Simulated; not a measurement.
# Preparing KS (P-62m) as a host crystal, part 3 of 3

Aim: the runs on the perfect crystal KS (P-62m) that a defect calculation needs first.

Plane-wave PAW DFT, PBEsol; relaxation of the host's cell and atoms; PAW set soft_1 (the session's first sound run).

So far. Step 3 (Dielectric tensors of the host): The principal values of the electronic dielectric tensor are 2.94, 2.94 and 3.85. The principal values of the static dielectric tensor are 5.17, 5.17 and 7.31.

## 7. Defect free supercell relaxed from displaced atoms

This step: plane-wave PAW DFT, PBEsol; relaxation of the defect-free supercell from random displacements, a test of the host's stability; PAW set soft_1.

Input file pristine.rattled/input.yaml:

```yaml
crystal:
  lattice:
    - [-4.2316688798, 7.3294654432, 5.7109101405]
    - [8.4633377098, 2.87e-08, 5.7109101405]
    - [4.2316688301, 7.3294654719, 0.0]
  atoms:
    - { symbol: K, position: [0.0721907708, 0.4278092292, 0.5721907708] }
    - { symbol: K, position: [0.5721907708, 0.9278092292, 0.0721907708] }
    - { symbol: K, position: [0.25, 0.25, 0.1056184584] }
    - { symbol: K, position: [0.75, 0.75, 0.6056184584] }
    - { symbol: K, position: [0.4278092292, 0.0721907708, 0.5721907708] }
    - { symbol: K, position: [0.9278092292, 0.5721907708, 0.0721907708] }
    - { symbol: K, position: [0.1548176672, 0.8451823328, 0.1548176672] }
    - { symbol: K, position: [0.6548176672, 0.3451823328, 0.6548176672] }
    - { symbol: K, position: [0.0, 0.0, 0.6903646656] }
    - { symbol: K, position: [0.5, 0.5, 0.1903646656] }
    - { symbol: K, position: [0.3451823328, 0.6548176672, 0.6548176672] }
    - { symbol: K, position: [0.8451823328, 0.1548176672, 0.1548176672] }
    - { symbol: S, position: [0.4268731234, 0.7602064567, 0.90646021] }
    - { symbol: S, position: [0.9268731234, 0.2602064567, 0.40646021] }
    - { symbol: S, position: [0.2397935433, 0.5731268766, 0.09353979] }
    - { symbol: S, position: [0.7397935433, 0.0731268766, 0.59353979] }
    - { symbol: S, position: [0.0731268766, 0.7397935433, 0.59353979] }
    - { symbol: S, position: [0.5731268766, 0.2397935433, 0.09353979] }
    - { symbol: S, position: [0.2602064567, 0.9268731234, 0.40646021] }
    - { symbol: S, position: [0.7602064567, 0.4268731234, 0.90646021] }
    - { symbol: S, position: [0.3429320964, 0.3429320964, 0.6570679036] }
    - { symbol: S, position: [0.8429320964, 0.8429320964, 0.1570679036] }
    - { symbol: S, position: [0.1570679036, 0.1570679036, 0.8429320964] }
    - { symbol: S, position: [0.6570679036, 0.6570679036, 0.3429320964] }
basis:
  ecutwfc: 420
  xc_grid: 2
hamiltonian:
  xc: pbesol
  pseudopotentials: { kind: paw, paw: { folder: soft_1 }, xc_functional: pbe }
kpoints:
  mp_grid: { grid: [1, 1, 1] }
scf:
  occupations: { method: fermi_dirac, width: 0.01 }
  max_iter: 80
output:
  forces: true
relax:
  f_tol: 0.01
  max_steps: 120
  random_displacement: { amplitude: 0.08, seed: 4201 }
checkpoint:
  write: "../pristine.rattled.run"
  compress: false
  write_wavefunctions: false
  write_every: 100000
```

Launch:

```console
$ dft run input.yaml --threads 4 --pin off --max-ram 15073MiB --backend cpu --events-out ev --progress --plain --runs-dir out
```

Numbers of over 12 decimals in the logs are rounded to 6 here.

The log of the run:

```text
[...]
Crystal: 24 atoms, lattice volume = 708.515 Å³
Basis set: ecut = 420 eV, 13781 PW (Γ), exchange–correlation on 144×144×120 points (8 copies of the dense FFT grid, shifted against one another)
Bands: 114, of which v1, the nominal top of the filled ones, is band 90 counted from 1 (89 counted from 0)
Symmetry: 1 space group operations
k-points: 1
[...]
SCF iter   1: F=—  HF=-28838.604833 eV  |F-HF|=—  |Δ(HF+E_count)|=         —  Δρ=3.89e-2  dr2=1.54e1  ethr=3.10e-3  ⟨swp⟩=7.0  Hψ=533  notcnv=0  defer=11
[...]
SCF iter   9: F=-28833.089385 eV  HF=-28833.089385 eV  |F-HF|=4.52e-8  |Δ(HF+E_count)|=   4.18e-6  Δρ=5.51e-6  dr2=3.96e-7  ethr=1.39e-9  ⟨swp⟩=5.0  Hψ=394  notcnv=0
SCF 1 converged in 9 iterations: F = -28833.089385 eV  dr2 = 3.96e-7
[...]
relax step   1: F+E_penalty+E_count = -28833.08938524 eV  Δ(F+E_penalty+E_count) = +0.000e0 eV  max|allowed force component| = 1.342e0 eV/Å  Δτ_max = 0.0000 Å  (9 SCF iters, dr2 threshold 2.50e-6 eV, accepted)
[...]
relax step   2: F+E_penalty+E_count = -28833.36685275 eV  Δ(F+E_penalty+E_count) = -2.775e-1 eV  max|allowed force component| = 5.726e-1 eV/Å  Δτ_max = 0.0793 Å  (5 SCF iters, dr2 threshold 1.00e-4 eV, accepted)
relax step   3: F+E_penalty+E_count = -28833.42034438 eV  Δ(F+E_penalty+E_count) = -5.349e-2 eV  max|allowed force component| = 1.228e-2 eV/Å  Δτ_max = 0.0570 Å  (5 SCF iters, dr2 threshold 2.05e-5 eV, accepted)
relax step   4: F+E_penalty+E_count = -28833.42035000 eV  Δ(F+E_penalty+E_count) = -5.617e-6 eV  max|allowed force component| = 1.249e-2 eV/Å  Δτ_max = 0.0000 Å  (4 SCF iters, accepted)
SCF iter   1: F=—  HF=-28833.420133 eV  |F-HF|=—  |Δ(HF+E_count)|=         —  Δρ=4.33e-4  dr2=1.19e-3  ethr=7.13e-6  ⟨swp⟩=5.0  Hψ=268  notcnv=0  defer=20
[...]
SCF iter   6: F=-28833.420618 eV  HF=-28833.420618 eV  |F-HF|=1.65e-8  |Δ(HF+E_count)|=   1.70e-7  Δρ=1.28e-6  dr2=1.61e-8  ethr=5.56e-11  ⟨swp⟩=4.0  Hψ=374  notcnv=0
SCF 5 converged in 6 iterations: F = -28833.420618 eV  dr2 = 1.61e-8
relax step   5: F+E_penalty+E_count = -28833.42061762 eV  Δ(F+E_penalty+E_count) = -2.676e-4 eV  max|allowed force component| = 5.004e-3 eV/Å  Δτ_max = 0.0100 Å  (6 SCF iters, accepted)
SCF converged after 6 iterations
Free energy (F): -28833.420618 eV
[...]
Internal energy: -28833.420618 eV  (E = F + TS)
E sigma→0 (E₀):  -28833.420618 eV
Fermi energy:    4.615499 eV
[...]
--- Forces (eV/Å), atoms counted from 1 ---
  atom   1  K      0.00269258     0.00160649     0.00026415
  atom   2  K      0.00213509     0.00320182     0.00008212
  atom   3  K      0.00316778     0.00172289     0.00001842
  atom   4  K      0.00251591     0.00267467    -0.00007301
  atom   5  K      0.00261012     0.00185817    -0.00069237
  atom   6  K      0.00348398     0.00201155     0.00006542
  atom   7  K     -0.00383479    -0.00315532    -0.00103886
  atom   8  K     -0.00335951    -0.00266250     0.00033806
  atom   9  K     -0.00391223    -0.00150648    -0.00022653
  atom  10  K     -0.00217119    -0.00258293     0.00074338
  atom  11  K     -0.00319155    -0.00317169     0.00017244
  atom  12  K     -0.00370951    -0.00278604     0.00013490
  atom  13  S      0.00389115    -0.00093322    -0.00113002
  atom  14  S      0.00280185     0.00098001     0.00105046
  atom  15  S      0.00195085     0.00122907    -0.00022928
  atom  16  S      0.00500310     0.00084740     0.00043898
  atom  17  S      0.00008476     0.00401615     0.00123342
  atom  18  S      0.00037729     0.00268563    -0.00098022
  atom  19  S      0.00036488     0.00244096     0.00125069
  atom  20  S      0.00010228     0.00248067    -0.00118905
  atom  21  S     -0.00330005    -0.00418300     0.00134217
  atom  22  S     -0.00282799    -0.00322607    -0.00125051
  atom  23  S     -0.00276607    -0.00133813     0.00019913
  atom  24  S     -0.00213101    -0.00222433    -0.00052081
  max |Σ_I F_I| component: 2.22e-5 eV/Å
--- Relaxed structure (5 steps of the walk, 5 accepted, 0 SCFs on fresh bases) ---
  F+E_penalty+E_count = -28833.42061762 eV   max|allowed force component| = 5.004e-3 eV/Å
  atoms:
    - { symbol: K, position: [0.070419, 0.427754, 0.571368] }
    - { symbol: K, position: [0.570381, 0.927818, 0.071305] }
    - { symbol: K, position: [0.248380, 0.249725, 0.106080] }
    - { symbol: K, position: [0.748397, 0.749794, 0.605890] }
    - { symbol: K, position: [0.426358, 0.071839, 0.571403] }
    - { symbol: K, position: [0.926427, 0.571845, 0.071317] }
    - { symbol: K, position: [0.152957, 0.845381, 0.154741] }
    - { symbol: K, position: [0.652907, 0.345317, 0.654709] }
    - { symbol: K, position: [-0.001794, -0.000132, 0.691656] }
    - { symbol: K, position: [0.498324, 0.499776, 0.191777] }
    - { symbol: K, position: [0.343717, 0.654466, 0.654890] }
    - { symbol: K, position: [0.843678, 0.154511, 0.154751] }
    - { symbol: S, position: [0.424902, 0.759204, 0.907037] }
    - { symbol: S, position: [0.924717, 0.259190, 0.406927] }
    - { symbol: S, position: [0.238993, 0.573453, 0.092837] }
    - { symbol: S, position: [0.738920, 0.073335, 0.592685] }
    - { symbol: S, position: [0.071833, 0.740382, 0.592785] }
    - { symbol: S, position: [0.571969, 0.240508, 0.092643] }
    - { symbol: S, position: [0.257681, 0.926187, 0.407084] }
    - { symbol: S, position: [0.757791, 0.426344, 0.906833] }
    - { symbol: S, position: [0.340657, 0.342210, 0.658365] }
    - { symbol: S, position: [0.840784, 0.842333, 0.158047] }
    - { symbol: S, position: [0.155830, 0.157452, 0.842882] }
    - { symbol: S, position: [0.655972, 0.657545, 0.342746] }
```

Run time: 6.6 s. Hardware: 4 threads of Arm Neoverse V1, shared host; peak memory 0.63 GiB; 24 s of CPU time.

Step by step:

```tsv
step	energy less that of the first step (eV)	largest force component (eV/Å)
1	0.0000	1.3421
2	-0.2775	0.5726
3	-0.3310	0.0123
4	-0.3310	0.0125
5	-0.3312	0.0050
```

The atoms that moved most (Å, from the sites as typed, ahead of the random displacement, the mean shift of all atoms taken out):

```tsv
atom	dx	dy	dz	length
K10	0.005	0.010	0.000	0.011
K9	0.006	0.008	-0.001	0.010
S21	0.003	0.005	-0.007	0.009
S18	0.001	-0.003	0.008	0.009
S14	-0.003	0.000	-0.008	0.008
S19	0.002	-0.002	-0.008	0.008
S15	-0.003	0.001	0.008	0.008
K6	-0.007	-0.005	0.000	0.008
```

Final coordinates:

```xyz
24
Lattice="-4.2317 7.3295 5.7109 8.4633 0.0000 5.7109 4.2317 7.3295 0.0000" Properties=species:S:1:pos:R:3 pbc="T T T"
K     5.7401    4.7040    2.8450
K     5.7405    4.7032    8.5561
K     1.5113    2.5980    2.8446
K     5.7427    9.9262    8.5560
K     1.2218    7.3131    2.8452
K     1.2212    7.3129    8.5565
K     7.1623    2.2553    5.7014
K     2.9302    9.5841    5.7008
K     2.9333    5.0563   -0.0110
K     2.9326    5.0581    5.7001
K     6.8557    7.3193    5.7005
K    -1.6076    7.3179    5.7006
S     8.4656    9.7624    6.7623
S     0.0025    9.7602    6.7612
S     4.2348    2.4321    4.6398
S     0.0018    9.7600    4.6387
S     8.4706    4.8713    4.6385
S     0.0072    4.8712    4.6400
S     8.4709    4.8724    6.7610
S     4.2390   12.2008    6.7625
S     4.2407    7.3223    3.8998
S     4.2398    7.3209    9.6121
S     4.2399    7.3200    1.7891
S     4.2396    7.3201    7.5014
```

The relaxation ends 14 meV an atom lower than the displaced start, with a largest force component of 0.0050 eV/Å.

## 8. Summary of results

```yaml
primitive_cell_vectors_lengths: 8.463, 8.463, 5.711 Å
electronic_dielectric_constant: principal values (2.94, 2.94, 3.85)
static_dielectric_constant: principal values (5.17, 5.17, 7.31)
gap_on_the_k_mesh_of_the_response_run_pbesol: 1.38 eV
supercell_relaxed_in_its_symmetry_less_the_displaced_and_relaxed_one: 0.000 eV
energy_an_atom_at_the_zone_centre_alone_less_that_on_the_dense_mesh: 0.022 eV
```

In words: Step 6: First to last step the energy falls by 0.008 eV; the largest move, 0.008 Å, is that of K10 and 1 other atom alike. Step 7: The energy fell by 0.331 eV from the randomly displaced start; against the sites as typed, K10 ends farthest off, by 0.01 Å, once the mean shift is taken out. The displaced cell ends within 0.01 eV of the symmetric one relaxed in its symmetry, so no lower structure shows in this supercell. The k-mesh can miss the band edges, so this gap is an upper bound at this level. All at zero temperature.

[Logs are printed without paths, hosts, clocks, repeated set-up lines and the standing remarks that a program may print on its own settings, such as how far it seeks lower states.]

[Hosts, paths, dates, database ids (printed as entryN), source tags and the programs' standing remarks are cut or masked in the printed files.]

[Runs of the host that timed out are not shown.]

[For some hosts the program warned that the k-mesh of the response run may be too coarse for force constants and the static dielectric constant; such warnings are not always shown.]

[The program warned that the k-mesh of a response run behind this text may be too coarse: force constants, and the static dielectric constant and all else formed from them, are not shown converged.]
